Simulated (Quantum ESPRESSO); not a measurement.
# TePb (Fm-3m): thermal conductivity from displaced supercells, part 2 of 5

Wanted: κ(T) of TePb with its sensitivity to mesh, solver and scattering.

Measurements to reproduce:
- thermal conductivity 2.4 W/m/K near room temperature (given in “Ultralow thermal conductivity from transverse acoustic phonon suppression in distorted crystalline \alpha-MgAgSb”, 2020, arxiv:2001.07070)
- thermal conductivity 2.4 W/m/K near room temperature (given in “Ultralow thermal conductivity from transverse acoustic phonon suppression in distorted crystalline α-MgAgSb”, 2020, pmc:7029039)

Quantum ESPRESSO 7.5; DFT PBE, scalar-relativistic, plane waves, GBRV ultrasoft pseudopotentials.

So far. Step 2 (Probe on a coarse mesh): The start is under 2.0 GPa at this level and looks like an insulator or semiconductor on this mesh.

## Step 3: Relaxation

Phonons are second derivatives about a minimum, so cell and atoms are relaxed first, inside the symmetry of the start.

relax.in reads:

```
 &control
    calculation='vc-relax',
    prefix='x',
    outdir='./tmp',
    pseudo_dir='./pseudo',
    tprnfor=.true.,
    tstress=.true.,
    forc_conv_thr=2.0d-05,
    etot_conv_thr=1.0d-07,
    nstep=40,
 /
 &system
    ibrav=0,
    nat=2,
    ntyp=2,
    ecutwfc=40.0,
    ecutrho=240.0,
    occupations='fixed',
    nbnd=12,
 /
 &electrons
    conv_thr=1.0d-11,
    mixing_beta=0.7,
    electron_maxstep=100,
 /
 &ions
 /
 &cell
    press_conv_thr=0.1,
 /
ATOMIC_SPECIES
 Te    127.6000  Te.upf
 Pb    207.2000  Pb.upf
CELL_PARAMETERS angstrom
     0.000000000    3.231000000    3.231000000
     3.231000000    0.000000000    3.231000000
     3.231000000    3.231000000    0.000000000
ATOMIC_POSITIONS crystal
 Te     0.500000000   0.500000000   0.500000000
 Pb     0.000000000   0.000000000   0.000000000
K_POINTS automatic
 8 8 8 0 0 0
```

On the command line:

```bash
OMP_NUM_THREADS=1 mpirun -n 8 pw.x -nk 8 -in relax.in > relax.out
```

The program printed:

```text
[banner, memory and clock lines left out]
Program PWSCF v.7.5

     Message from routine setup:
     using ibrav=0 with symmetry is DISCOURAGED, use correct ibrav instead

     G-vector sticks info

     bravais-lattice index     =            0
     lattice parameter (alat)  =       8.6348  a.u.
     unit-cell volume          =     455.2369 (a.u.)^3
     number of atoms/cell      =            2
     number of atomic types    =            2
     number of electrons       =        20.00
     number of Kohn-Sham states=           12
     kinetic-energy cutoff     =      40.0000  Ry
     charge density cutoff     =     240.0000  Ry
     scf convergence threshold =      1.0E-11
     mixing beta               =       0.7000
     number of iterations used =            8  plain     mixing
     energy convergence thresh.=      1.0E-07
     force convergence thresh. =      2.0E-05
     press convergence thresh. =      1.0E-01
     Exchange-correlation= SLA  PW   PBE  PBE
                           (   1   4   3   4   0   0   0)
     nstep                     =           40

     celldm(1)=   8.634771  celldm(2)=   0.000000  celldm(3)=   0.000000
     celldm(4)=   0.000000  celldm(5)=   0.000000  celldm(6)=   0.000000

     crystal axes: (cart. coord. in units of alat)
               a(1) = (   0.000000   0.707107   0.707107 )
               a(2) = (   0.707107   0.000000   0.707107 )
               a(3) = (   0.707107   0.707107   0.000000 )

     reciprocal axes: (cart. coord. in units 2 pi/alat)
               b(1) = ( -0.707107  0.707107  0.707107 )
               b(2) = (  0.707107 -0.707107  0.707107 )
               b(3) = (  0.707107  0.707107 -0.707107 )

     PseudoPot. # 1 for Te read from file:
     ./pseudo/Te.upf
     Pseudo is Ultrasoft + core correction, Zval =  6.0
     Using radial grid of  891 points,  5 beta functions with:
                l(1) =   0
                l(2) =   0
                l(3) =   1
                l(4) =   1
                l(5) =   2
     Q(r) pseudized with  6 coefficients,  rinner =    1.800   1.800   1.800
                                                       1.800   1.800

     PseudoPot. # 2 for Pb read from file:
     ./pseudo/Pb.upf
     Pseudo is Ultrasoft + core correction, Zval = 14.0
     Using radial grid of  899 points,  6 beta functions with:
                l(1) =   0
                l(2) =   0
                l(3) =   1
                l(4) =   1
                l(5) =   2
                l(6) =   2
     Q(r) pseudized with  6 coefficients,  rinner =    1.000   1.000   1.000
                                                       1.000   1.000

     atomic species   valence    mass     pseudopotential
     Te                6.00   127.60000     Te( 1.00)
     Pb               14.00   207.20000     Pb( 1.00)

     48 Sym. Ops., with inversion, found

   Cartesian axes

     site n.     atom                  positions (alat units)
         1        Te     tau(   1) = (   0.7071068   0.7071068   0.7071068  )
         2        Pb     tau(   2) = (   0.0000000   0.0000000   0.0000000  )

     number of k points=    29
                       cart. coord. in units 2pi/alat
        k(    1) = (   0.0000000   0.0000000   0.0000000), wk =   0.0039062
        k(    2) = (   0.0883883   0.0883883  -0.0883883), wk =   0.0312500
        k(    3) = (   0.1767767   0.1767767  -0.1767767), wk =   0.0312500
        k(    4) = (   0.2651650   0.2651650  -0.2651650), wk =   0.0312500
        k(    5) = (  -0.3535534  -0.3535534   0.3535534), wk =   0.0156250
        k(    6) = (   0.1767767   0.0000000   0.0000000), wk =   0.0234375
        k(    7) = (   0.2651650   0.0883883  -0.0883883), wk =   0.0937500
        k(    8) = (   0.3535534   0.1767767  -0.1767767), wk =   0.0937500
        k(    9) = (  -0.2651650  -0.4419417   0.4419417), wk =   0.0937500
        k(   10) = (  -0.1767767  -0.3535534   0.3535534), wk =   0.0937500
        k(   11) = (  -0.0883883  -0.2651650   0.2651650), wk =   0.0937500
        k(   12) = (   0.0000000  -0.1767767   0.1767767), wk =   0.0468750
        k(   13) = (   0.3535534   0.0000000   0.0000000), wk =   0.0234375
        k(   14) = (   0.4419417   0.0883883  -0.0883883), wk =   0.0937500
        k(   15) = (  -0.1767767  -0.5303301   0.5303301), wk =   0.0937500
        k(   16) = (  -0.0883883  -0.4419417   0.4419417), wk =   0.0937500
[...]
Dense  grid:    28571 G-vectors     FFT dimensions: (  45,  45,  45)

     Smooth grid:    15593 G-vectors     FFT dimensions: (  36,  36,  36)

     Check: negative core charge=   -0.000002

     Initial potential from superposition of free atoms

     starting charge      19.9974, renormalised to      20.0000

     negative rho (up, down):  1.625E-02 0.000E+00
     Starting wfcs are   13 randomized atomic wfcs

     per-process dynamical memory:    27.8 Mb

     Self-consistent Calculation

     iteration #  1     ecut=    40.00 Ry     beta= 0.70
     Davidson diagonalization with overlap
     ethr =  1.00E-02,  avg # of iterations =  2.2

     Threshold (ethr) on eigenvalues was too large:
     Diagonalizing with lowered threshold

     Davidson diagonalization with overlap
     ethr =  1.78E-04,  avg # of iterations =  2.6

     negative rho (up, down):  1.554E-02 0.000E+00

     total energy              =    -190.70216559 Ry
     estimated scf accuracy    <       0.03453808 Ry

     iteration #  2     ecut=    40.00 Ry     beta= 0.70
     Davidson diagonalization with overlap
     ethr =  1.73E-04,  avg # of iterations =  2.6

     negative rho (up, down):  1.588E-02 0.000E+00

     total energy              =    -190.71176373 Ry
     estimated scf accuracy    <       0.01466897 Ry

     iteration #  3     ecut=    40.00 Ry     beta= 0.70
     Davidson diagonalization with overlap
     ethr =  7.33E-05,  avg # of iterations =  2.2

     negative rho (up, down):  1.586E-02 0.000E+00

     total energy              =    -190.71493242 Ry
     estimated scf accuracy    <       0.00015217 Ry

     iteration #  4     ecut=    40.00 Ry     beta= 0.70
     Davidson diagonalization with overlap
     ethr =  7.61E-07,  avg # of iterations =  7.6

     negative rho (up, down):  1.591E-02 0.000E+00

     total energy              =    -190.71502127 Ry
     estimated scf accuracy    <       0.00006225 Ry

     iteration #  5     ecut=    40.00 Ry     beta= 0.70
     Davidson diagonalization with overlap
     ethr =  3.11E-07,  avg # of iterations =  3.8

     negative rho (up, down):  1.601E-02 0.000E+00

     total energy              =    -190.71503870 Ry
     estimated scf accuracy    <       0.00000506 Ry

[...]
2        Pb     tau(   2) = (   0.0000000  -0.0000000  -0.0000000  )

     number of k points=    29
                       cart. coord. in units 2pi/alat
[...]
k(   22) = (   0.3481092   0.1740546  -0.0000000), wk =   0.0937500
        k(   23) = (  -0.2610819  -0.4351365   0.6091912), wk =   0.1875000
        k(   24) = (  -0.1740546  -0.3481092   0.5221638), wk =   0.0937500
        k(   25) = (  -0.1740546  -0.5221638   0.6962185), wk =   0.0937500
        k(   26) = (  -0.0870273  -0.4351365   0.6091912), wk =   0.1875000
        k(   27) = (   0.0000000  -0.3481092   0.5221638), wk =   0.0937500
        k(   28) = (  -0.6962185   0.1740546   0.0000000), wk =   0.0468750
        k(   29) = (  -0.6962185   0.3481092  -0.0000000), wk =   0.0234375

     Dense  grid:    29939 G-vectors     FFT dimensions: (  45,  45,  45)

     Smooth grid:    16361 G-vectors     FFT dimensions: (  36,  36,  36)

     Check: negative core charge=   -0.000002

     Initial potential from superposition of free atoms

     starting charge      19.9974, renormalised to      20.0000

[...]
Starting wfcs are   13 randomized atomic wfcs

     per-process dynamical memory:    38.9 Mb

     Self-consistent Calculation

[...]
c_bands:  1 eigenvalues not converged
[...]
total energy              =    -190.71646171 Ry
[...]
iteration #  8     ecut=    40.00 Ry     beta= 0.70
     Davidson diagonalization with overlap
     ethr =  8.83E-10,  avg # of iterations =  5.6

[...]
total energy              =    -190.71646180 Ry
     estimated scf accuracy    <       0.00000002 Ry

     iteration #  9     ecut=    40.00 Ry     beta= 0.70
     Davidson diagonalization with overlap
     ethr =  7.73E-11,  avg # of iterations =  6.4

[...]
total energy              =    -190.71646181 Ry
     estimated scf accuracy    <          1.7E-10 Ry

     iteration # 10     ecut=    40.00 Ry     beta= 0.70
     Davidson diagonalization with overlap
     c_bands:  1 eigenvalues not converged
     c_bands:  1 eigenvalues not converged
     ethr =  8.52E-13,  avg # of iterations = 14.0

     negative rho (up, down):  1.605E-02 0.000E+00

     total energy              =    -190.71646181 Ry
     estimated scf accuracy    <          1.8E-10 Ry

     iteration # 11     ecut=    40.00 Ry     beta= 0.70
     Davidson diagonalization with overlap
     ethr =  8.52E-13,  avg # of iterations =  6.8

     negative rho (up, down):  1.605E-02 0.000E+00

     total energy              =    -190.71646181 Ry
     estimated scf accuracy    <          3.2E-10 Ry

     iteration # 12     ecut=    40.00 Ry     beta= 0.70
     Davidson diagonalization with overlap
     ethr =  8.52E-13,  avg # of iterations =  2.0

     negative rho (up, down):  1.605E-02 0.000E+00

     total energy              =    -190.71646181 Ry
     estimated scf accuracy    <          2.7E-11 Ry

     iteration # 13     ecut=    40.00 Ry     beta= 0.70
     Davidson diagonalization with overlap
     ethr =  1.35E-13,  avg # of iterations =  4.9

     negative rho (up, down):  1.605E-02 0.000E+00

     total energy              =    -190.71646181 Ry
     estimated scf accuracy    <          2.5E-13 Ry

     iteration # 14     ecut=    40.00 Ry     beta= 0.70
     Davidson diagonalization with overlap
     ethr =  1.00E-13,  avg # of iterations =  1.0

     negative rho (up, down):  1.605E-02 0.000E+00

     total energy              =    -190.71646181 Ry
     estimated scf accuracy    <          1.6E-12 Ry

     iteration # 15     ecut=    40.00 Ry     beta= 0.70
     Davidson diagonalization with overlap
     ethr =  1.00E-13,  avg # of iterations =  1.0

     negative rho (up, down):  1.605E-02 0.000E+00

     End of self-consistent calculation

          k = 0.0000 0.0000 0.0000 (  2085 PWs)   bands (ev):

[...]
k = 0.1741 0.1741-0.1741 (  2033 PWs)   bands (ev):

[...]
k = 0.2611 0.2611-0.2611 (  2030 PWs)   bands (ev):

[...]
k = 0.1741 0.0000-0.0000 (  2029 PWs)   bands (ev):

[...]
k = 0.2611 0.0870-0.0870 (  2031 PWs)   bands (ev):

[...]
k = 0.3481 0.1741-0.1741 (  2036 PWs)   bands (ev):

[...]
k = 0.0000-0.1741 0.1741 (  2027 PWs)   bands (ev):

[...]
k = 0.3481 0.0000-0.0000 (  2020 PWs)   bands (ev):

[...]
k = 0.4351 0.0870-0.0870 (  2035 PWs)   bands (ev):

[...]
k =-0.1741-0.5222 0.5222 (  2044 PWs)   bands (ev):

[...]
k =-0.0870-0.4351 0.4351 (  2041 PWs)   bands (ev):

[...]
k = 0.0000-0.3481 0.3481 (  2029 PWs)   bands (ev):

[...]
k = 0.5222-0.0000 0.0000 (  2048 PWs)   bands (ev):

[...]
k =-0.0870-0.6092 0.6092 (  2047 PWs)   bands (ev):

[...]
k = 0.0000-0.5222 0.5222 (  2045 PWs)   bands (ev):

[...]
k =-0.6962-0.0000 0.0000 (  2044 PWs)   bands (ev):

[...]
k = 0.3481 0.1741-0.0000 (  2036 PWs)   bands (ev):

    -9.8783  -9.8630  -9.8586  -9.8477  -9.8462  -4.0727  -0.4024   4.5778
     5.5231   5.8737   8.9635   9.5268

          k =-0.2611-0.4351 0.6092 (  2041 PWs)   bands (ev):

    -9.8825  -9.8659  -9.8554  -9.8461  -9.8430  -3.6276  -0.9989   4.2495
     4.8764   6.1839   8.5597   9.8222

          k =-0.1741-0.3481 0.5222 (  2026 PWs)   bands (ev):

    -9.8839  -9.8675  -9.8523  -9.8477  -9.8412  -3.3689  -1.3235   4.2803
     4.4632   6.4140   8.1916  10.3081

          k =-0.1741-0.5222 0.6962 (  2051 PWs)   bands (ev):

    -9.8950  -9.8607  -9.8590  -9.8423  -9.8399  -3.5241  -0.7383   3.7207
     4.1219   5.2951  10.0294  10.9448

          k =-0.0870-0.4351 0.6092 (  2041 PWs)   bands (ev):

    -9.8944  -9.8621  -9.8561  -9.8458  -9.8382  -3.2666  -1.0473   3.3358
     3.9265   5.9274   9.0891  11.2989

          k = 0.0000-0.3481 0.5222 (  2040 PWs)   bands (ev):

    -9.8889  -9.8650  -9.8512  -9.8498  -9.8400  -3.3162  -1.1440   3.5123
     4.2020   6.4225   8.3851  10.8292

          k =-0.6962 0.1741 0.0000 (  2044 PWs)   bands (ev):

    -9.9032  -9.8616  -9.8570  -9.8410  -9.8365  -3.2636  -0.7531   2.8427
     3.9516   5.1309  10.4085  10.8291

          k =-0.6962 0.3481-0.0000 (  2048 PWs)   bands (ev):

    -9.8954  -9.8624  -9.8515  -9.8515  -9.8365  -3.1865  -1.0356   3.3358
     3.3358   6.5097   8.5089  11.9790

     highest occupied, lowest unoccupied level (ev):     6.7989    7.6019

!    total energy              =    -190.71646181 Ry
     estimated scf accuracy    <          3.1E-14 Ry

     The total energy is the sum of the following terms:
     one-electron contribution =     -48.32103125 Ry
     hartree contribution      =      35.92496281 Ry
     xc contribution           =     -77.79433303 Ry
     ewald contribution        =    -100.52606035 Ry

     convergence has been achieved in  15 iterations

     negative rho (up, down):  1.605E-02 0.000E+00

     Forces acting on atoms (cartesian axes, Ry/au):

     atom    1 type  1   force =    -0.00000000    0.00000000   -0.00000000
     atom    2 type  2   force =     0.00000000   -0.00000000    0.00000000

     Total force =     0.000000     Total SCF correction =     0.000000

     Computing stress (Cartesian axis) and pressure

     negative rho (up, down):  1.605E-02 0.000E+00
          total   stress  (Ry/bohr**3)                   (kbar)     P=       -0.08
  -0.00000051   0.00000000   0.00000000           -0.08        0.00        0.00
   0.00000000  -0.00000051   0.00000000            0.00       -0.08        0.00
   0.00000000   0.00000000  -0.00000051            0.00        0.00       -0.08

     XML data file, charge density, pseudopotentials, collected wavefunctions
```

Wall time 28 s (8 MPI ranks of Arm Neoverse V1, shared host); 3.7 min of CPU time.

Step by step:

```csv
step,energy less that of the first step (eV),largest force (eV/Å),volume (Å³)
1,0.0000,0.0000,67.46
2,-0.0076,0.0000,68.15
3,-0.0136,0.0000,68.91
4,-0.0185,0.0000,70.07
5,-0.0192,0.0000,70.65
6,-0.0192,0.0000,70.67
7,-0.0193,0.0000,70.67
```

```csv
"conventional cell, symmetrised",before,after,change
a (Å),6.462,6.563,+1.6 %
b (Å),6.462,6.563,+1.6 %
c (Å),6.462,6.563,+1.6 %
volume (Å³/atom),33.73,35.34,+4.8 %
```

The relaxed structure:

```
Te Pb
1.0
     0.00000    3.28153    3.28153
     3.28153    0.00000    3.28153
     3.28153    3.28153    0.00000
Te Pb
1 1
Direct
  0.50000 0.50000 0.50000
  0.00000 0.00000 0.00000
```

This step gave:

```
volume per atom   : 35.34 Å³
pressure          : -0.008 GPa
gap on the k-mesh : 0.8030 eV
```

After the last step pw.x solved the final cell once more on a basis chosen for it, which moves the energy without moving the atoms.

[end of part 2 of 5]

[Logs are printed without paths, hosts, clocks, repeated set-up lines and the standing remarks that a program may print on its own settings, such as how far it seeks lower states.]

[Hosts, paths, dates, database ids (printed as entryN), source tags and the programs' standing remarks are cut or masked in the printed files.]

[A step with changed settings may run another functional than the one named; its input shows which.]

[Of the runs on displaced cells, only some may be shown.]
